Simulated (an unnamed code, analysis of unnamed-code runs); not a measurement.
# Capture and optical transitions at V_O (F centre) in MgO (Fm-3m) (+1/0), part 2 of 2

Aim: the energy curves of two charge states of V_O (F centre) in MgO (Fm-3m) along the line between their structures, and what follows for transitions and capture. Model: a cell of 54 host atoms with 1 O taken out, both states relaxed beforehand.

unnamed code; plane-wave PAW DFT, PBEsol; two charge states of a defect supercell on the line between their minima, with what follows for optical transitions and capture.

So far. Step 3 (Points between and beyond the minima): On a common scale the upper curve is charge +1 with an electron at the conduction bottom, so its minimum is set 2.52 eV (gap less level) over that of charge 0. Step 4 (The curves put together): ΔQ = 1.071 amu½ Å, ΔR = 0.226 Å, so the mode's mass is 22.4 amu.

**8. Masses of the carriers**

A charged centre draws or repels the carrier, by a factor that depends on its mass.

masses/input.yaml

```yaml
crystal:
  lattice:
    - [0.0, 2.1072019, 2.1072019]
    - [2.1072019, 0.0, 2.1072019]
    - [2.1072019, 2.1072019, 0.0]
  atoms:
    - { symbol: Mg, position: [0.0, 0.0, 0.0] }
    - { symbol: O, position: [0.5, 0.5, 0.5] }
basis:
  ecutwfc: 420
  xc_grid: 2
hamiltonian:
  xc: pbesol
kpoints:
  mp_grid: { grid: [11, 11, 11] }
scf:
  occupations: { method: fixed }
  n_extra_bands: 6
  self_checks: high
output:
  eigenstates:
    kpoints:
      - [0.0, 0.0, 0.0]
      - [0.0, 0.01006115, 0.01006115]
      - [0.0, -0.01006115, -0.01006115]
      - [0.01006115, 0.0, 0.01006115]
      - [-0.01006115, 0.0, -0.01006115]
      - [0.01006115, 0.01006115, 0.0]
      - [-0.01006115, -0.01006115, 0.0]
      - [0.0, 0.0, 0.0]
      - [0.0, 0.01006115, 0.01006115]
      - [0.0, -0.01006115, -0.01006115]
      - [0.01006115, 0.0, 0.01006115]
      - [-0.01006115, 0.0, -0.01006115]
      - [0.01006115, 0.01006115, 0.0]
      - [-0.01006115, -0.01006115, 0.0]
checkpoint:
  read: "../edges.run"
```

On the command line:

```bash
$ dft run input.yaml --threads 4 --pin off --max-ram 7536MiB --backend cpu --events-out ev --progress --plain --runs-dir out
```

The job ended after 0.5 s (4 threads of Intel Xeon Platinum 8488C (Sapphire Rapids), shared host; peak memory 0.3 GiB).

Second differences of the edge levels at 0.03 Å⁻¹, averaged as inverse masses over directions and degenerate bands, give 0.34 mₑ for electrons and 0.84 mₑ for holes (no spin–orbit coupling). They enter the Sommerfeld factor and the thermal velocity alone.

**9. Capture of an electron, charge +1 to 0**

The curves, the energy released (gap less level) and the coupling give the rate of capture by emission of many phonons. The lines are broadened by 0.8 of the final state's quantum from a parabola through all points (the command fits its own curves, starred points included); the degeneracy counts equivalent final structures from the two point groups; the ions beyond the cell enter as one more mode, at the host's longitudinal optical energy from its linear-response run.

cc1.electron.yaml

```yaml
curves:
  runs:
    initial: [cc1.qp1_M1.lm1.run, cc1.qp1_M1.lm0.5.run, cc1.qp1_M1.l0.run, cc1.qp1_M1.l0.25.run, cc1.qp1_M1.l0.5.run, cc1.qp1_M1.l0.75.run, cc1.qp1_M1.l1.run, cc1.qp1_M1.l1.5.run, cc1.qp1_M1.l2.run]
    final: [cc1.q0.lm1.run, cc1.q0.lm0.5.run, cc1.q0.l0.run, cc1.q0.l0.25.run, cc1.q0.l0.5.run, cc1.q0.l0.75.run, cc1.q0.l1.run, cc1.q0.l1.5.run, cc1.q0.l2.run]
    polar_host:
      electronic_epsilon: 3.25
      static_epsilon: 10.37
      phonon_energy: "85.8 meV"
energy_released: "2.516 eV"
coupling: 0.285
coupling_at: final
degeneracy: 1
carrier:
  effective_mass: 0.341
  charge_ratio: -1
  epsilon: 10.37
temperatures: [150, 200, 300, 500, 600, 700]
broadening: "42.8 meV"
```

On the command line:

```bash
$ dft capture-carriers cc1.electron.yaml
```

The job ended after 0.55 s (4 threads).

The same call with one choice changed, at 300 K:

| change | C (cm³/s) | ratio to the first |
| --- | --- | --- |
| none | 5.73e-11 | 1 |
| the coupling taken at the initial minimum (wrong on purpose) | 7.91e-12 | 0.14 |
| a broadening of 0.5 phonon quanta | 5.24e-11 | 0.91 |
| a broadening of 0.1 phonon quanta (wrong on purpose) | 5.02e-11 | 0.88 |

**10. Capture of a hole, charge 0 to +1**

The curves, the energy released (the level) and the coupling give the rate of capture by emission of many phonons. The lines are broadened by 0.8 of the final state's quantum from a parabola through all points (the command fits its own curves, starred points included); the degeneracy counts equivalent final structures from the two point groups; the ions beyond the cell enter as one more mode, at the host's longitudinal optical energy from its linear-response run.

cc1.hole.yaml

```yaml
curves:
  runs:
    initial: [cc1.q0.lm1.run, cc1.q0.lm0.5.run, cc1.q0.l0.run, cc1.q0.l0.25.run, cc1.q0.l0.5.run, cc1.q0.l0.75.run, cc1.q0.l1.run, cc1.q0.l1.5.run, cc1.q0.l2.run]
    final: [cc1.qp1_M1.lm1.run, cc1.qp1_M1.lm0.5.run, cc1.qp1_M1.l0.run, cc1.qp1_M1.l0.25.run, cc1.qp1_M1.l0.5.run, cc1.qp1_M1.l0.75.run, cc1.qp1_M1.l1.run, cc1.qp1_M1.l1.5.run, cc1.qp1_M1.l2.run]
    polar_host:
      electronic_epsilon: 3.25
      static_epsilon: 10.37
      phonon_energy: "85.8 meV"
energy_released: "2.053 eV"
coupling: 1.23e-05
coupling_at: initial
degeneracy: 1
carrier:
  effective_mass: 0.839
  charge_ratio: 0
  epsilon: 10.37
temperatures: [200, 250, 300, 400, 500, 600]
broadening: "47.3 meV"
```

On the command line:

```bash
$ dft capture-carriers cc1.hole.yaml
```

Elapsed: 0.57 s, on 4 threads.

**11. Outcome**

```
level (plus 1/0) above the valence top      : 2.05 eV
ΔQ                                          : 1.07 amu½ Å
relaxation energy of charge plus 1          : 0.48 eV
relaxation energy of charge 0               : 0.41 eV
effective phonon of charge 0                : 54 meV
Huang–Rhys factor of charge 0               : 7.6
vertical level, plus 1 to 0                 : 2.95 eV above the valence top
vertical level, 0 to plus 1                 : 1.07 eV above the valence top
coupling to the filled band states v2 v3 v4 : 1.2e-5 eV amu⁻½ Å⁻¹
coupling to the empty band states c1        : 0.29 eV amu⁻½ Å⁻¹
```

In words: A change of charge +1/0 moves the atoms by ΔQ = 1.07 amu½ Å and the cell's lattice takes up 0.48 eV (charge +1) and 0.41 eV (charge 0). From the lower to the upper state's minimum the largest moves are about 0.08 Å, by 6 Mg atoms, 2.1 Å from the defect's centre. From the cell's curves alone, an electron falling from the conduction bottom emits at 2.11 eV, and lifting it back takes 2.99 eV. For +1 to 0, the corrected one-particle levels (2.33 and 3.75 eV) miss the vertical level from total energies (2.95 eV) by up to 0.79 eV; PBEsol's curvature in the occupation and the error of the finite-size corrections both go into that miss. For 0 to +1, the corrected one-particle levels (2.01 and 0.32 eV) miss the vertical level from total energies (1.07 eV) by up to 0.95 eV; PBEsol's curvature in the occupation and the error of the finite-size corrections both go into that miss. With the corrections the emission is 1.62 eV, not 2.11: the difference comes from what the ions beyond the cell would take up later and the corrections and alignments at the two structures. The electron coefficient changes by a factor of 0.91 with a broadening of 0.5 phonon quanta. Capture of an electron releases 2.52 eV; the fitted curves don't cross (the host's polar mode, which takes up energy too, isn't in these curves), and C is 5.7e-11 cm³/s at 300 K: weak for a trap, but above radiative capture (about 1e-13 cm³/s). Along this line the defect level barely couples to the filled band states taken, so the printed hole coefficient (1.6e-18 cm³/s at 300 K) isn't taken as a result: other states of the band, or modes off this line, can couple more. The band states that the cell holds at the zone centre lie 0.60 eV farther apart than the gap, either because an edge doesn't fold onto this point or because the defect and the small cell push them apart; a coupling or rate may be that of a state off the edge. One coordinate stands for all modes. Where the curves cross high up or not at all, a rate falls steeply with the energy released, so the functional's gap error can move it by orders of magnitude. Ions beyond the cell can't answer the change of charge, so relaxation energies and S on the line, which come from uncorrected cell energies, are too small in ionic hosts, in small cells by a factor that can pass two. The runs told in this session's steps took 2.6 min of wall time together, on 4 threads. Keep in mind: sampling at the zone centre alone can move energies of charged and open-shell states by tenths of an eV or more in cells of this size; the images are only 8.9 Å apart; PBEsol makes the gap too small and tends to spread out bound carriers.

[Logs are printed without paths, hosts, clocks, repeated set-up lines and the standing remarks that a program may print on its own settings, such as how far it seeks lower states.]

[Hosts, paths, dates, database ids (printed as entryN), source tags and the programs' standing remarks are cut or masked in the printed files.]

[For some hosts the program warned that the k-mesh of the response run may be too coarse for force constants and the static dielectric constant; such warnings are not shown here.]
